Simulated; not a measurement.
## Polarisability and absorbance of two-dimensional CdCl2 (model structure)

Wanted: the polarisability per area and the absorbance of a CdCl2 (model structure) sheet. The cell was made here by substitution or stacking, whether or not such a phase is known.

Main program and level: unnamed code; DFT, PBE, plane-wave PAW, default files, scalar-relativistic, independent-particle optical response without local fields.

## (1) The structure

The cell holds 3 atoms: 1 Cd and 2 Cl. Cell: a = 3.925 Å, b = 3.925 Å, c = 29.459 Å, α = 90.0°, β = 90.0°, γ = 90.0°. All Zn replaced by Cd in a single layer of ZnCl2. Vacuum lies along c. The height across the vacuum is the one that the program set for its solve, not the one typed.

## (2) Relaxation

The structure was built or cut out here, so it is relaxed before any spectrum is computed.

This step: DFT, PBE, plane-wave PAW, default files, scalar-relativistic, relaxation.

Input file input.yaml:

```yaml
crystal:
  lattice:
    - [3.92472393, 0.0, 0.0]
    - [0.0, 3.92472393, 0.0]
    - [0.0, 0.0, 18.6675]
  atoms:
    - { symbol: Cd, position: [0.0, 0.0, 0.5] }
    - { symbol: Cl, position: [0.5, 0.0, 0.57578716] }
    - { symbol: Cl, position: [0.0, 0.5, 0.42421284] }
  periodic: [true, true, false]
kpoints:
  mp_grid: { grid: [6, 6, 1] }
scf:
  occupations: { method: fermi_dirac, width: 0.05 }
hamiltonian:
  xc: pbe
  pseudopotentials: { kind: paw }
output:
  forces: true
  stress: true
relax:
  f_tol: 0.02
  max_steps: 50
  cell: {}
```

Command:

```sh
$ dft run input.yaml --threads 4 --pin off --max-ram 8192MiB --backend cpu --events-out ev --progress --plain --runs-dir out
```

Numbers of over 12 decimals in the logs are rounded to 6 here.

Output:

```text
Warning: crystal.periodic: the lattice vector that does not repeat stood 0.000° off the slab's normal, 18.668 Å along it as the deck builds it. The run solves the slab on a vector along the normal, 29.459 Å long, with every atom where it was (on the deck's vector they left 15.84 Å outside them, and the widest stretch free of ions among them is 1.41 Å). A fractional position that the run reports is one of the run's ce [...]
crystal.periodic: the lattice vector that does not repeat stood 0.000° off the slab's normal, 18.668 Å along it as the deck builds it. The run solves the slab on a vector along the normal, 29.459 Å long, with every atom where it was (on the deck's vector they left 15.84 Å outside them, and the widest stretch free of ions among them is 1.41 Å). A fractional position that the run reports is one of the run's cell, which [...]
Engine: dft, x86_64-unknown-linux-gnu
Pseudopotentials: kind: paw
Pseudopotential: Cd, paw, valence charge 20, recommended cutoff 420 eV (normal), Cd.paw
Pseudopotential: Cl, paw, valence charge 7, recommended cutoff 420 eV (normal), Cl.paw
Functional definition: PBE
  parameter kappa = 0.804
  parameter beta = 0.066725
  exchange = pbe_x(kappa = kappa, mu = beta*pi^2/3)
  correlation = pbe_c(beta = beta)
Crystal: 3 atoms, lattice volume = 453.771 Å³
Basis set: ecut = 420 eV, 8963 PW (Γ), exchange–correlation on 54×54×400 points (8 copies of the dense FFT grid, shifted against one another)
Bands: 21, of which v1, the nominal top of the filled ones, is band 17 counted from 1 (16 counted from 0)
Symmetry: 8 space group operations
Space group: P-4m2 (ITA 115), of the structure as read, at distance tolerance 7.7e-5 Å
k-points: 10 of 36
Non-local potential: Cd, projectors of the file, l = 0: 3, l = 1: 2, l = 2: 2, l = 3: 1
Non-local potential: Cl, projectors of the file, l = 0: 2, l = 1: 2, l = 2: 2
PAW form: soft (Blöchl's): semilocal exchange-correlation on the pseudo side does not see the compensation charge
PAW one-centre angular grid: Cd, 590 points (default); XC on 64 Gauss nodes
PAW one-centre angular grid: Cl, 110 points (default); XC on 64 Gauss nodes
Initial density: superposition of atomic densities (neutral atoms: chi_scale 0, normalization atom), corrected by the library's trained network
Initial wavefunctions: pseudopotential atomic-orbital guess
Functional: x = pbe(κ = 0.804, μ = 0.219515), c = pbe(β = 0.066725)
SCF iter   1: F=—  HF=-10416.495396 eV  |F-HF|=—  |Δ(HF+E_count)|=         —  Δρ=3.71e-4  dr2=1.79e-3  ethr=1.77e-3  ⟨swp⟩=12.7  Hψ=1631  notcnv=0
preconditioner: auto → Resta (q_TF=auto, 1.771 Å⁻¹)  ε∞=1.5  [insulator: Δε(μ)=3.976 eV  Ē_g=12.382 eV  σ=0.050 eV  W_gap=1.00  n_scr=44 (ndim 8)  ℏωp=8.9 eV  f_vac=0.797  D(μ)=0.00/eV (n_scr^D=0)  ε∞_Penn≈1.5  vacuum switching on, ρ_ref=1.1e-2 e/Å³]
SCF iter   2: F=—  HF=-10416.497549 eV  |F-HF|=—  |Δ(HF+E_count)|=   2.15e-3  Δρ=2.53e-4  dr2=5.77e-4  ethr=5.26e-6  ⟨swp⟩=3.4  Hψ=621  notcnv=0
SCF iter   3: F=—  HF=-10416.497699 eV  |F-HF|=—  |Δ(HF+E_count)|=   1.50e-4  Δρ=9.49e-5  dr2=6.88e-5  ethr=1.70e-6  ⟨swp⟩=2.1  Hψ=315  notcnv=0
SCF iter   4: F=—  HF=-10416.498104 eV  |F-HF|=—  |Δ(HF+E_count)|=   4.04e-4  Δρ=4.27e-5  dr2=1.01e-5  ethr=2.02e-7  ⟨swp⟩=3.0  Hψ=445  notcnv=0
SCF iter   5: F=—  HF=-10416.498112 eV  |F-HF|=—  |Δ(HF+E_count)|=   8.48e-6  Δρ=1.23e-5  dr2=1.49e-6  ethr=2.98e-8  ⟨swp⟩=2.6  Hψ=410  notcnv=0
SCF iter   6: F=-10416.498112 eV  HF=-10416.498112 eV  |F-HF|=4.07e-8  |Δ(HF+E_count)|=   1.95e-7  Δρ=3.64e-6  dr2=5.92e-8  ethr=2.94e-10  ⟨swp⟩=5.1  Hψ=1138  notcnv=0
SCF 1 converged in 6 iterations: F = -10416.498112 eV  dr2 = 5.92e-8
  greatest PAW one-centre occupation: 1.000 electrons in one spin orbital (limit 2), on the Cd atom at site 0 (counted from 0), in its partial waves of l = 0
relax step   1: F+E_penalty+E_count = -10416.49811192 eV  Δ(F+E_penalty+E_count) = +0.000e0 eV  max|allowed force component| = 8.315e-1 eV/Å  Δτ_max = 0.0000 Å  P = +2.542 N/m  Ω = 453.771 Å³  fix = [c, alpha, beta]  reactions: c +0.000 N/m  (6 SCF iters, dr2 threshold 1.00e-7 eV, accepted)
Crystal: 3 atoms, lattice volume = 462.767 Å³
Basis set: ecut = 420 eV, 9099 PW (Γ), exchange–correlation on 54×54×400 points (8 copies of the dense FFT grid, shifted against one another)
Initial density: handed on by an earlier stage of this run
Initial wavefunctions: those handed on with the density
iter 1 solved again at ethr=5.88e-5 eV; its pass at ethr=3.10e-3 eV (dr2=2.00e-2 eV) is discarded
SCF iter   1: F=—  HF=-10416.616748 eV  |F-HF|=—  |Δ(HF+E_count)|=         —  Δρ=1.66e-3  dr2=2.04e-2  ethr=5.88e-5  ⟨swp⟩=2.0  Hψ=1464  notcnv=0
preconditioner: auto → Resta (q_TF=auto, 1.766 Å⁻¹)  ε∞=1.5  [insulator: Δε(μ)=3.718 eV  Ē_g=12.025 eV  σ=0.050 eV  W_gap=1.00  n_scr=44 (ndim 8)  ℏωp=8.8 eV  f_vac=0.793  D(μ)=0.00/eV (n_scr^D=0)  ε∞_Penn≈1.5  vacuum switching on, ρ_ref=1.0e-2 e/Å³]
SCF iter   2: F=—  HF=-10416.611353 eV  |F-HF|=—  |Δ(HF+E_count)|=   5.39e-3  Δρ=7.91e-4  dr2=1.44e-3  ethr=5.88e-5  ⟨swp⟩=2.3  Hψ=308  notcnv=0
SCF iter   3: F=—  HF=-10416.611169 eV  |F-HF|=—  |Δ(HF+E_count)|=   1.84e-4  Δρ=3.36e-4  dr2=2.69e-4  ethr=4.25e-6  ⟨swp⟩=2.7  Hψ=370  notcnv=0
SCF iter   4: F=—  HF=-10416.611287 eV  |F-HF|=—  |Δ(HF+E_count)|=   1.18e-4  Δρ=6.07e-5  dr2=1.07e-5  ethr=7.92e-7  ⟨swp⟩=2.2  Hψ=331  notcnv=0
SCF iter   5: F=—  HF=-10416.611291 eV  |F-HF|=—  |Δ(HF+E_count)|=   3.65e-6  Δρ=1.63e-5  dr2=7.54e-7  ethr=3.15e-8  ⟨swp⟩=3.2  Hψ=432  notcnv=0
SCF iter   6: F=-10416.611291 eV  HF=-10416.611291 eV  |F-HF|=1.99e-8  |Δ(HF+E_count)|=   4.36e-7  Δρ=3.90e-6  dr2=4.61e-8  ethr=8.82e-10  ⟨swp⟩=6.0  Hψ=878  notcnv=0
SCF 2 converged in 6 iterations: F = -10416.611291 eV  dr2 = 4.61e-8
relax step   2: F+E_penalty+E_count = -10416.61129107 eV  Δ(F+E_penalty+E_count) = -1.132e-1 eV  max|allowed force component| = 4.606e-2 eV/Å  Δτ_max = 0.1003 Å  P = +0.542 N/m  Ω = 462.767 Å³  energy of the carried Pulay correction = -2.534e-4 eV  fix = [c, alpha, beta]  reactions: c +0.000 N/m  (6 SCF iters, dr2 threshold 3.00e-7 eV, accepted)
Crystal: 3 atoms, lattice volume = 468.809 Å³
Basis set: ecut = 420 eV, 9179 PW (Γ), exchange–correlation on 54×54×400 points (8 copies of the dense FFT grid, shifted against one another)
iter 1 solved again at ethr=3.41e-7 eV; its pass at ethr=3.10e-3 eV (dr2=1.16e-4 eV) is discarded
SCF iter   1: F=—  HF=-10416.616449 eV  |F-HF|=—  |Δ(HF+E_count)|=         —  Δρ=1.57e-4  dr2=1.52e-4  ethr=3.41e-7  ⟨swp⟩=4.4  Hψ=1609  notcnv=0
preconditioner: auto → Resta (q_TF=auto, 1.762 Å⁻¹)  ε∞=1.5  [insulator: Δε(μ)=3.648 eV  Ē_g=12.025 eV  σ=0.050 eV  W_gap=1.00  n_scr=44 (ndim 8)  ℏωp=8.7 eV  f_vac=0.793  D(μ)=0.00/eV (n_scr^D=0)  ε∞_Penn≈1.5  vacuum switching on, ρ_ref=1.0e-2 e/Å³]
SCF iter   2: F=—  HF=-10416.616451 eV  |F-HF|=—  |Δ(HF+E_count)|=   2.07e-6  Δρ=7.74e-5  dr2=2.70e-5  ethr=3.41e-7  ⟨swp⟩=2.0  Hψ=263  notcnv=0
SCF iter   3: F=—  HF=-10416.616456 eV  |F-HF|=—  |Δ(HF+E_count)|=   5.72e-6  Δρ=2.79e-5  dr2=5.17e-6  ethr=7.93e-8  ⟨swp⟩=2.4  Hψ=333  notcnv=0
SCF iter   4: F=-10416.616457 eV  HF=-10416.616457 eV  |F-HF|=5.23e-8  |Δ(HF+E_count)|=   3.29e-7  Δρ=8.07e-6  dr2=2.32e-7  ethr=8.82e-10  ⟨swp⟩=5.0  Hψ=1107  notcnv=0
SCF 3 converged in 4 iterations: F = -10416.616457 eV  dr2 = 2.32e-7
relax step   3: F+E_penalty+E_count = -10416.61645669 eV  Δ(F+E_penalty+E_count) = -5.166e-3 eV  max|allowed force component| = 1.100e-2 eV/Å  Δτ_max = 0.0036 Å  P = +0.312 N/m  Ω = 468.809 Å³  energy of the carried Pulay correction = -4.208e-4 eV  fix = [c, alpha, beta]  reactions: c +0.000 N/m  (4 SCF iters, dr2 threshold 3.00e-7 eV, accepted)
[...]
relax step   4: F+E_penalty+E_count = -10416.62222037 eV  Δ(F+E_penalty+E_count) = -5.764e-3 eV  max|allowed force component| = 4.986e-2 eV/Å  Δτ_max = 0.0258 Å  P = -0.015 N/m  Ω = 483.610 Å³  energy of the carried Pulay correction = -8.218e-4 eV  fix = [c, alpha, beta]  reactions: c -0.000 N/m  (6 SCF iters, dr2 threshold 1.48e-7 eV, accepted)
[...]
relax step   5: F+E_penalty+E_count = -10416.62297505 eV  Δ(F+E_penalty+E_count) = -7.547e-4 eV  max|allowed force component| = 2.612e-2 eV/Å  Δτ_max = 0.0153 Å  P = -0.040 N/m  Ω = 488.448 Å³  energy of the carried Pulay correction = -9.502e-4 eV  fix = [c, alpha, beta]  reactions: c -0.000 N/m  (5 SCF iters, dr2 threshold 1.55e-7 eV, accepted)
[...]
relax step   6: F+E_penalty+E_count = -10416.62310358 eV  Δ(F+E_penalty+E_count) = -1.285e-4 eV  max|allowed force component| = 9.264e-4 eV/Å  Δτ_max = 0.0067 Å  P = +0.008 N/m  Ω = 489.140 Å³  energy of the carried Pulay correction = -9.685e-4 eV  fix = [c, alpha, beta]  reactions: c +0.000 N/m  (5 SCF iters, dr2 threshold 4.27e-8 eV, accepted)
Basis set: ecut = 420 eV, 9611 PW (Γ), exchange–correlation on 60×60×400 points (8 copies of the dense FFT grid, shifted against one another)
Initial wavefunctions: pseudopotential atomic-orbital guess (no wavefunctions were taken with the density)
iter 1 solved again at ethr=5.65e-6 eV; its pass at ethr=3.10e-3 eV (dr2=1.92e-3 eV) is discarded
SCF iter   1: F=—  HF=-10416.623819 eV  |F-HF|=—  |Δ(HF+E_count)|=         —  Δρ=5.21e-5  dr2=2.23e-6  ethr=5.65e-6  ⟨swp⟩=4.0  Hψ=2190  notcnv=0
eigensolver tolerance schedule: the retry pair's looser diagonalisation over-reported the residual by 861.40 of it (diagonalisation noise at an unbounded share of the residual, at the tolerance the schedule requests for it); recorded, not acted on — ethr = c·dr2/N_el stays at c = 1.0e-1
preconditioner: auto → Resta (q_TF=auto, 1.749 Å⁻¹)  ε∞=1.5  [insulator: Δε(μ)=3.645 eV  Ē_g=11.988 eV  σ=0.050 eV  W_gap=1.00  n_scr=44 (ndim 8)  ℏωp=8.6 eV  f_vac=0.797  D(μ)=0.00/eV (n_scr^D=0)  ε∞_Penn≈1.5  vacuum switching on, ρ_ref=1.0e-2 e/Å³]
SCF iter   2: F=—  HF=-10416.623923 eV  |F-HF|=—  |Δ(HF+E_count)|=   1.04e-4  Δρ=2.33e-5  dr2=5.36e-7  ethr=6.55e-9  ⟨swp⟩=3.6  Hψ=521  notcnv=0
SCF iter   3: F=—  HF=-10416.623948 eV  |F-HF|=—  |Δ(HF+E_count)|=   2.44e-5  Δρ=6.66e-6  dr2=6.84e-8  ethr=1.58e-9  ⟨swp⟩=2.1  Hψ=301  notcnv=0
SCF iter   4: F=—  HF=-10416.623951 eV  |F-HF|=—  |Δ(HF+E_count)|=   3.16e-6  Δρ=1.20e-6  dr2=3.77e-9  ethr=2.01e-10  ⟨swp⟩=2.8  Hψ=397  notcnv=0
SCF iter   5: F=—  HF=-10416.623951 eV  |F-HF|=—  |Δ(HF+E_count)|=   1.69e-7  Δρ=3.74e-7  dr2=2.04e-10  ethr=1.11e-11  ⟨swp⟩=3.2  Hψ=400  notcnv=0
SCF iter   6: F=-10416.623951 eV  HF=-10416.623951 eV  |F-HF|=1.04e-9  |Δ(HF+E_count)|=   3.93e-8  Δρ=6.30e-8  dr2=1.70e-11  ethr=1.00e-12  ⟨swp⟩=6.5  Hψ=1346  notcnv=0
SCF 7 converged in 6 iterations: F = -10416.623951 eV  dr2 = 1.70e-11
relax step   7: F+E_penalty+E_count = -10416.62395107 eV  Δ(F+E_penalty+E_count) = -8.475e-4 eV  max|allowed force component| = 8.621e-4 eV/Å  Δτ_max = 0.0000 Å  P = +0.004 N/m  Ω = 489.140 Å³  fix = [c, alpha, beta]  reactions: c +0.000 N/m  stress off target by 4.50e-3 N/m on what of the cell is left free  SCF on the basis re-selected at this cell (its energy is not comparable with the rows above)  (6 SCF iters)
basis re-selected at this cell: Δ(F+E_penalty+E_count) = -8.475e-4 eV, ΔP = -0.003 N/m vs the last step (what re-selecting the basis moved, of the pressure what is left beyond the Pulay correction that the steps carried, after the strain that the cell walked since its last selection, with what the two solves' SCF thresholds leave and, on support functions, any second-order correction that the steps lacked; it is no measure of the basis error at this ecutwfc). The dense FFT grid was sized anew with the basis: this SCF ran on 30×30×200 points, the steps before it on 27×27×200, so part of this shift can come from that change (see relax.cell in the input reference). [rest of the remark cut]
SCF converged after 6 iterations
Free energy (F): -10416.623951 eV
Harris-Foulkes:  -10416.623951 eV  (|F-HF|=1.04e-9)
Internal energy: -10416.623951 eV  (E = F + TS)
E sigma→0 (E₀):  -10416.623951 eV
Fermi energy:    -6.083453 eV
--- Per-component energies (eV) ---
  E_band       = -964.095572
  E_kinetic    = 824.953004
  E_local      = -43499.176951  (includes V_loc(G=0)·N_el)
  E_nonlocal   = 91.934936
  E_hartree    = 21308.705830
  E_xc         = -389.204714
  E_vxc        = -463.192691  (∫ρ·V_xc dr)
  E_paw        = -5403.217174  (= ΣΔE_a)
  E_vpaw       = -536.025758  (= ΣTr[D̂ρ^β])
  E_aug_tail   = 0.000195  (compensation charges beyond the density's cutoff)
  E_ewald      = 16649.380924
  E_smearing   = -0.000000  (= −TS)
  E_closure    = -0.000000  (closes the sum)
  Σ components = -10416.623951   (vs F -10416.623951, Δ=0.00e0)
--- Forces (eV/Å), atoms counted from 1 ---
  atom   1  Cd    -0.00000000    -0.00000000    -0.00000000
  atom   2  Cl     0.00000000     0.00000000     0.00086212
  atom   3  Cl     0.00000000     0.00000000    -0.00086212
  max |Σ_I F_I| component: 4.91e-17 eV/Å
--- 2D stress c σ (N/m, compression-positive) ---
        0.004497      -0.000000      -0.000000
       -0.000000       0.004497       0.000000
       -0.000000       0.000000       0.000000
  P = ½ c Tr σ = 0.0045 N/m
--- Relaxed structure (6 steps of the walk, 6 accepted, 1 SCFs on fresh bases) ---
  F+E_penalty+E_count = -10416.62395107 eV   max|allowed force component| = 8.621e-4 eV/Å   (the final SCF, on the basis selected at the relaxed cell)
  cell:  # Å, volume = 489.1405 Å³
    - [4.074812, 0, 0]
    - [0, 4.074812, 0.0]
    - [0, 0.0, 29.4590272372]
  atoms:
    - { symbol: Cd, position: [0, 0, 0.316838] }
    - { symbol: Cl, position: [0.5, 0, 0.366519] }
    - { symbol: Cl, position: [0, 0.5, 0.267157] }
```

The job ended after 9.5 s (4 threads of Intel Xeon Platinum 8488C (Sapphire Rapids), shared host; peak memory 0.75 GiB).

With the open boundary the program solves in a cell lengthened to 29.5 Å along the normal; volumes below are of that cell.

Relaxation path:

```
step  energy less that of the first step (eV)  largest force component (eV/Å)  volume (Å³)
   1                                   0.0000                          0.8315       453.77
   2                                  -0.1132                          0.0461       462.77
   3                                  -0.1183                          0.0110       468.81
   4                                  -0.1241                          0.0499       483.61
   5                                  -0.1249                          0.0261       488.45
   6                                  -0.1250                          0.0009       489.14
  7*                                  -0.1258                          0.0009       489.14
```

Relaxation steps marked * repeat the geometry before them on a plane-wave basis chosen anew for their cell, so energy and pressure can jump there.

Forces are held to the 8 operations that the run works with; a distortion that breaks them can't arise in this run.

```
cell as run  before  after  change
      a (Å)   3.925  4.075  +3.8 %
      b (Å)   3.925  4.075  +3.8 %
```

The atoms that moved most (Å, along periodic axes as changes of fractional coordinates times the final cell, across vacuum about the mean position):

```
atom     dx     dy      dz  length
 Cl3  0.000  0.000  -0.049   0.049
 Cl2  0.000  0.000   0.049   0.049
```

The relaxed structure:

```xyz
3
Lattice="4.0748 0.0000 0.0000 0.0000 4.0748 0.0000 0.0000 0.0000 29.4590" Properties=species:S:1:pos:R:3
Cd    0.0000    0.0000    9.3338
Cl    2.0374    0.0000   10.7973
Cl    0.0000    2.0374    7.8702
```

The relaxation ends with a largest force component of 8.6e-4 eV/Å.

(Continued in part 2 of 2.)

[Logs are printed without paths, hosts, clocks, repeated set-up lines and the standing remarks that a program may print on its own settings, such as how far it seeks lower states.]

[Hosts, paths, dates, database ids (printed as entryN), source tags and the programs' standing remarks are cut or masked in the printed files.]
